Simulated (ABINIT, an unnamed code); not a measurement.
# CsI (Pm-3m): a worked LO-TO splitting

Aim: work out the LO frequency and the static dielectric constant of CsI (Pm-3m) from one linear-response run, then check them.

Method: DFT LDA, scalar-relativistic, plane waves, PseudoDojo norm-conserving pseudopotentials, in ABINIT 10.8.3.

## 1. The relaxed structure

It takes space group Pm-3m (No. 221, cubic). The conventional cell has a = 4.401 Å, b = 4.401 Å, c = 4.401 Å, α = 90.00°, β = 90.00°, γ = 90.00°. Cs has 8 I at 3.81 Å nearest. Nearest to I lie 8 Cs at 3.81 Å. Farther neighbours and most contacts between anions are not listed.

This is the cell after its relaxation at this level of theory, not the database cell from which that began.

## 2. What the response run gave

A linear-response run on the relaxed cell, with the response to an electric field; only its zone-centre results are used. Cutoff 31 Ha, k mesh 6×6×6 with shifts.

Numbers of over 12 decimals in the logs are rounded to 6 here.

What it wrote:

```text
[banners, grids, parts of the stress and lines that vanish by symmetry left out]
- input  file    -> dfpt_gamma.abi
- output file    -> dfpt_gamma.abo
- root for input  files -> dfpt_gammai
[...]
DATASET    1 : space group Pm -3 m (#221); Bravais cP (primitive cubic)
[...]
nfft =       91125          nkpt =         108
[...]
DATASET    2 : space group Pm -3 m (#221); Bravais cP (primitive cubic)
[...]
nfft =       91125          nkpt =         108
[...]
== DATASET  1 ==================================================================
[...]
cutoff_energies: {ecut:  31.0, pawecutdg:  -1.0, }
[...]
- 53.00000   7.00000  180309                  znucl, zion, pspdat
[...]
Perturbation : derivative vs k along direction   1
[...]
-ETOT  1  -10.573662372748     -1.057E+01 2.096E-02 0.000E+00
 ETOT  2  -10.580445453332     -6.783E-03 3.846E-04 0.000E+00
 ETOT  3  -10.580813516349     -3.681E-04 3.432E-05 0.000E+00
 ETOT  4  -10.580844043839     -3.053E-05 3.660E-06 0.000E+00
 ETOT  5  -10.580846940225     -2.896E-06 3.322E-07 0.000E+00
[...]
At SCF step   20   max residual=  9.99E-21 < tolwfr=  1.00E-20 =>converged.
[...]
Perturbation : derivative vs k along direction   2
[...]
-ETOT  1  -10.573690961209     -1.057E+01 1.570E-02 0.000E+00
[...]
At SCF step   20   max residual=  9.99E-21 < tolwfr=  1.00E-20 =>converged.
[...]
Perturbation : derivative vs k along direction   3
[...]
-ETOT  1  -10.573662359346     -1.057E+01 2.096E-02 0.000E+00
[...]
At SCF step   20   max residual=  9.99E-21 < tolwfr=  1.00E-20 =>converged.
[...]
1        1       1.4349151094    0.0000000000
     1        2       0.0000000000    0.0000000000
     1        3       0.0000000000    0.0000000000
     2        1       0.0000000000    0.0000000000
     2        2       1.4349151093   -0.0000000000
     2        3       0.0000000000    0.0000000000
     3        1       0.0000000000    0.0000000000
     3        2       0.0000000000    0.0000000000
     3        3       1.4349151093    0.0000000000
[...]
== DATASET  2 ==================================================================
[...]
cutoff_energies: {ecut:  31.0, pawecutdg:  -1.0, }
[...]
Perturbation : displacement of atom   1   along direction   1
[...]
-ETOT  1   1.156221     -6.659E+02 3.193E+00 1.024E+02
[...]
At SCF step   11       vres2   =  7.20E-11 < tolvrs=  1.00E-10 =>converged.
[...]
Perturbation : displacement of atom   2   along direction   1
[...]
-ETOT  1   1.035777     -3.137E+02 3.348E+00 8.098E+02
[...]
At SCF step   12       vres2   =  4.86E-11 < tolvrs=  1.00E-10 =>converged.
[...]
Perturbation : homogeneous electric field along direction   1
[...]
-ETOT  1  -60.258921825737     -6.026E+01 4.328E-01 3.328E+04
[...]
ETOT 12  -70.617929729289     -8.104E-11 1.739E-11 3.629E-09
 ETOT 13  -70.617929729299     -9.564E-12 2.227E-12 4.801E-11
 At SCF step   13       vres2   =  4.80E-11 < tolvrs=  1.00E-10 =>converged.
[...]
Dielectric tensor, in cartesian coordinates,
[...]
1    4   1    4         3.7030588604        -0.0000000000
   1    4   2    4        -0.0000000000        -0.0000000000
   1    4   3    4        -0.0000000000        -0.0000000000
   2    4   1    4        -0.0000000000        -0.0000000000
   2    4   2    4         3.7030588604        -0.0000000000
   2    4   3    4        -0.0000000000        -0.0000000000
   3    4   1    4        -0.0000000000        -0.0000000000
   3    4   2    4        -0.0000000000        -0.0000000000
   3    4   3    4         3.7030588604        -0.0000000000
  Effective charges, in cartesian coordinates,
[...]
1    1   1    4         1.3170173065         0.0000000000
   2    1   1    4         0.0000000000         0.0000000000
   3    1   1    4         0.0000000000         0.0000000000
   1    2   1    4        -1.3122855058         0.0000000000
   2    2   1    4         0.0000000000         0.0000000000
[...]
Effective charges, in cartesian coordinates,
[...]
2    4   1    2         0.0000000000         0.0000000000
   3    4   1    2         0.0000000000         0.0000000000
   1    4   2    2         0.0000000000         0.0000000000
   2    4   2    2        -1.3122857002         0.0000000000
   3    4   2    2         0.0000000000         0.0000000000
   1    4   3    2         0.0000000000         0.0000000000
   2    4   3    2         0.0000000000         0.0000000000
   3    4   3    2        -1.3122857002         0.0000000000
  Phonon wavevector (reduced coordinates) :  0.00000  0.00000  0.00000
 Phonon energies in Hartree :
[...]
Phonon frequencies in cm-1    :
- -8.471938E-02 -8.471885E-02 -8.471729E-02  6.842869E+01  6.842869E+01
-  6.842869E+01
  Phonon at Gamma, with non-analyticity in the
[...]
Phonon energies in Hartree :
[...]
Phonon frequencies in cm-1    :
- -8.471938E-02 -8.471885E-02 -8.214746E-03  6.842869E+01  6.842869E+01
-  9.398653E+01
  Phonon at Gamma, with non-analyticity in the
[...]
Phonon energies in Hartree :
[...]
Phonon frequencies in cm-1    :
- -8.471938E-02 -8.471729E-02 -8.230813E-03  6.842869E+01  6.842869E+01
-  9.398653E+01
  Phonon at Gamma, with non-analyticity in the
[...]
Phonon energies in Hartree :
[...]
Phonon frequencies in cm-1    :
- -8.471885E-02 -8.471729E-02 -8.236220E-03  6.842869E+01  6.842869E+01
-  9.398653E+01
[...]
fcart2     0.0000000000E+00  0.0000000000E+00  0.0000000000E+00
           strten2     0.0000000000E+00  0.0000000000E+00  0.0000000000E+00
================================================================================
```

```tsv
quantity	value
cell volume Ω (Å³)	85.218
mass of Cs (u)	132.905
mass of I (u)	126.904
Born charge of Cs, raw (e)	1.317
Born charge of I, raw (e)	-1.312
ε∞	3.703
ω(TO) after the sum rule (cm⁻¹)	68.4
```

## 3. The calculation

The charges must sum to zero over the cell; taking off their mean, 0.002 e, leaves Z* = 1.315 e on Cs. In the polar mode Cs moves against I, so the reduced mass is μ = 132.91 × 126.90 / 259.81 = 64.918 u.

A longitudinal wave builds up a field that adds to the restoring force: ω(LO)² = ω(TO)² + 4π Z*² / (μ Ω ε∞), in Hartree atomic units. With μ = 118338 electron masses and Ω = 575.08 bohr³ the second term is 8.6181e-08 Ha², or 4151 cm⁻² (1 Ha = 219474.6 cm⁻¹).

So ω(LO) = √(4683 + 4151) = 94.0 cm⁻¹, and by the Lyddane-Sachs-Teller relation ε₀ = ε∞ (ω(LO)/ω(TO))² = 6.99.

## 4. Check against the program

The analysis program adds the same non-analytic term to the full matrix.

What it wrote:

```text
[banners, grids, parts of the stress and lines that vanish by symmetry left out]
-outvars_anaddb: echo values of input variables ----------------------

 Flags :
[...]
Dielectric Tensor and Effective Charges
[...]
Effective charge tensors after
[...]
Phonon wavevector (reduced coordinates) :  0.00000  0.00000  0.00000
 Phonon energies in Hartree :
[...]
Phonon energies in meV     :
-  0.000000E+00  0.000000E+00  0.000000E+00  8.484083E+00  8.484083E+00
-  8.484083E+00
 Phonon frequencies in cm-1    :
-  0.000000E+00  0.000000E+00  0.000000E+00  6.842875E+01  6.842875E+01
-  6.842875E+01
 Phonon frequencies in Thz     :
-  0.000000E+00  0.000000E+00  0.000000E+00  2.051442E+00  2.051442E+00
-  2.051442E+00
 Phonon energies in Kelvin  :
-  0.000000E+00  0.000000E+00  0.000000E+00  9.845370E+01  9.845370E+01
-  9.845370E+01
[...]
-  1  0.00000000E+00  0.00000000E+00 -1.45308951E-03
-     0.00000000E+00  0.00000000E+00  0.00000000E+00
-  2  0.00000000E+00  0.00000000E+00 -1.45308768E-03
-     0.00000000E+00  0.00000000E+00  0.00000000E+00
[...]
-  1  0.00000000E+00 -1.45308951E-03  0.00000000E+00
-     0.00000000E+00  0.00000000E+00  0.00000000E+00
-  2  0.00000000E+00 -1.45308768E-03  0.00000000E+00
-     0.00000000E+00  0.00000000E+00  0.00000000E+00
[...]
-  1  1.45308951E-03  0.00000000E+00  0.00000000E+00
-     0.00000000E+00  0.00000000E+00  0.00000000E+00
-  2  1.45308768E-03  0.00000000E+00  0.00000000E+00
-     0.00000000E+00  0.00000000E+00  0.00000000E+00
[...]
-  1  0.00000000E+00  0.00000000E+00  1.41990379E-03
-     0.00000000E+00  0.00000000E+00  0.00000000E+00
-  2  0.00000000E+00  0.00000000E+00 -1.48704897E-03
-     0.00000000E+00  0.00000000E+00  0.00000000E+00
[...]
-  1  0.00000000E+00 -1.41990379E-03  0.00000000E+00
-     0.00000000E+00  0.00000000E+00  0.00000000E+00
-  2  0.00000000E+00  1.48704897E-03  0.00000000E+00
-     0.00000000E+00  0.00000000E+00  0.00000000E+00
[...]
-  1  1.41990379E-03  0.00000000E+00  0.00000000E+00
-     0.00000000E+00  0.00000000E+00  0.00000000E+00
-  2 -1.48704897E-03  0.00000000E+00  0.00000000E+00
-     0.00000000E+00  0.00000000E+00  0.00000000E+00
[...]
-     1         -0.000000     0.000000    -0.000001     0.000001
-     2          0.000000    -0.000001    -0.000000     0.000001
-     3          0.000001     0.000000     0.000000     0.000001
-     4         -0.000000     0.000003     1.858702     1.858702
-     5          0.000000    -1.858702     0.000003     1.858702
-     6          1.858702     0.000000    -0.000000     1.858702
[...]
-   1     Real    0.0000E+00  0.0000E+00  0.0000E+00  0.0000E+00  0.0000E+00  0.0000E+00  0.0000E+00
[...]
-  1.165307E+01
 Phonon frequencies in cm-1    :
-  0.000000E+00  0.000000E+00  0.000000E+00  6.842875E+01  6.842875E+01
-  9.398837E+01
 Phonon frequencies in Thz     :
-  0.000000E+00  0.000000E+00  0.000000E+00  2.051442E+00  2.051442E+00
-  2.817700E+00
 Phonon energies in Kelvin  :
-  0.000000E+00  0.000000E+00  0.000000E+00  9.845370E+01  9.845370E+01
-  1.352283E+02
[...]
-  1  0.00000000E+00  0.00000000E+00 -1.45308951E-03
-     0.00000000E+00  0.00000000E+00  0.00000000E+00
-  2  0.00000000E+00  0.00000000E+00 -1.45308768E-03
-     0.00000000E+00  0.00000000E+00  0.00000000E+00
[...]
Phonon at Gamma, with non-analyticity in the
[...]
Phonon energies in Hartree :
[...]
Phonon energies in meV     :
-  0.000000E+00  0.000000E+00  0.000000E+00  8.484083E+00  8.484083E+00
-  1.165307E+01
 Phonon frequencies in cm-1    :
-  0.000000E+00  0.000000E+00  0.000000E+00  6.842875E+01  6.842875E+01
-  9.398837E+01
 Phonon frequencies in Thz     :
-  0.000000E+00  0.000000E+00  0.000000E+00  2.051442E+00  2.051442E+00
-  2.817700E+00
 Phonon energies in Kelvin  :
-  0.000000E+00  0.000000E+00  0.000000E+00  9.845370E+01  9.845370E+01
-  1.352283E+02
[...]
Phonon at Gamma, with non-analyticity in the
[...]
Phonon energies in Hartree :
[...]
Phonon energies in meV     :
-  0.000000E+00  0.000000E+00  0.000000E+00  8.484083E+00  8.484083E+00
-  1.165307E+01
 Phonon frequencies in cm-1    :
-  0.000000E+00  0.000000E+00  0.000000E+00  6.842875E+01  6.842875E+01
-  9.398837E+01
 Phonon frequencies in Thz     :
-  0.000000E+00  0.000000E+00  0.000000E+00  2.051442E+00  2.051442E+00
-  2.817700E+00
 Phonon energies in Kelvin  :
-  0.000000E+00  0.000000E+00  0.000000E+00  9.845370E+01  9.845370E+01
-  1.352283E+02
[...]
-  1  1.59647950E-06 -1.45308065E-03 -4.77350905E-06
-     0.00000000E+00  0.00000000E+00  0.00000000E+00
-  2  1.59619080E-06 -1.45307911E-03 -4.77378974E-06
-     0.00000000E+00  0.00000000E+00  0.00000000E+00
[...]
-  1  1.45308801E-03  1.59227652E-06  1.19645057E-06
-     0.00000000E+00  0.00000000E+00  0.00000000E+00
-  2  1.45308647E-03  1.59256113E-06  1.19673568E-06
-     0.00000000E+00  0.00000000E+00  0.00000000E+00
[...]
-  1  1.45370370E-04  9.23414199E-04 -1.06878457E-03
-     0.00000000E+00  0.00000000E+00  0.00000000E+00
-  2 -1.52244723E-04 -9.67081108E-04  1.11932583E-03
-     0.00000000E+00  0.00000000E+00  0.00000000E+00
[...]
-  1  1.15019649E-03 -7.00992681E-04 -4.49203814E-04
-     0.00000000E+00  0.00000000E+00  0.00000000E+00
-  2 -1.20458761E-03  7.34141601E-04  4.70446006E-04
-     0.00000000E+00  0.00000000E+00  0.00000000E+00
[...]
Direction                     Dielectric constant
[...]
0.00000   0.00000   1.00000      6.98605001
   1.00000   1.00000   1.00000      6.98605001
-
```

```tsv
quantity	by hand	program
ω(LO) (cm⁻¹)	94.0	94.0
ε₀	6.99	6.99
```

## 5. Summary of results

```
TO mode                    : 68.43 cm⁻¹
LO mode                    : 93.99 cm⁻¹
static dielectric constant : 6.986
```

In words: The LO mode of CsI (Pm-3m) lies at 94 cm⁻¹, 26 cm⁻¹ above the TO mode; the formula meets the program within 0.1 cm⁻¹, as it must for a cubic crystal with one polar mode. ω(LO)² − ω(TO)² goes with Z*²/ε∞: an error of 5 % in ε∞ would move the LO mode by 1.1 cm⁻¹, and semilocal functionals tend to overestimate ε∞. These are harmonic values at zero temperature, at the volume of this functional, for the structure held cubic; stability elsewhere in the zone is no part of this calculation.

Wall times in the study that this comes from, which may hold more runs than are used here (ABINIT, LDA, CsI, 2 atoms, k-mesh 6×6×6, cutoff 31 Ha), on shared hosts:

| run | hardware | wall time |
| --- | --- | --- |
| single point | 2 MPI ranks of Arm Neoverse V2 | 11 s |
| zone-centre linear response | 2 MPI ranks of Arm Neoverse V2 | 6.3 min |
| zone-centre analysis | 1 thread of Arm Neoverse V2 | 0.55 s |

Each time is that of one step. Some steps read the files of earlier runs, which need not all be listed here.

[Host names and launcher messages were left out of these logs when they were recorded.]

[Logs are printed without paths, hosts, clocks, repeated set-up lines and the standing remarks that a program may print on its own settings, such as how far it seeks lower states.]

[Hosts, paths, dates, database ids (printed as entryN), source tags and the programs' standing remarks are cut or masked in the printed files.]
